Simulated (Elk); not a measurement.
Planning a run of Elk 11.2.3 (patched build) on Li3OBr (Pm-3m). The input:

```
tasks
  185
  186
  187

xctype
  22

rgkmax
  8.5

gmaxvr
  18.0

lmaxapw
  10

lmaxo
  8

nxlo
  2

lorbcnd
  .true.

autolinengy
  .true.

tshift
  .false.

ngridk
  4 4 4

vkloff
  0.05 0.15 0.25

nempty
  10

swidth
  0.00551

scissor
  0.07279

gmaxrf
  2.5

wplot
  305 100 0
  0.0 0.5621

optcomp
  1 1
  2 2
  3 3

nvbse
  4

ncbse
  4

bsefull
  .true.

sppath
  './'

avec
  7.4618538339 0.0000000000 0.0000000000
  0.0000000000 7.4618538339 0.0000000000
  0.0000000000 0.0000000000 7.4618538339

atoms
  3
  'Li.in'
  3
  0.5000000000 0.0000000000 0.0000000000
  0.0000000000 0.0000000000 0.5000000000
  0.0000000000 0.5000000000 0.0000000000
  'Br.in'
  1
  0.5000000000 0.5000000000 0.5000000000
  'O.in'
  1
  0.0000000000 0.0000000000 0.0000000000
```

```sh
OMP_NUM_THREADS=4 elk > log
```

**Question.** How long will it take on 4 threads of Arm Neoverse V1, shared host, and how much memory?

It took 5.3 min; on shared hardware allow 2.7 min to 11 min. Peak host memory was 0.37 GiB.

The kernel grows as the square of the matrix size, and full diagonalisation as its cube.

[Paths, hosts, dates, memory and timing lines, banners, echoed tables and standing remarks are left out of the program output.]

[Logs are printed without paths, hosts, clocks, repeated set-up lines and the standing remarks that a program may print on its own settings, such as how far it seeks lower states.]

[Runs of the session that timed out or met a known fault of the program may be left out.]

[Hosts, paths, dates, database ids (printed as entryN), source tags and the programs' standing remarks are cut or masked in the printed files.]
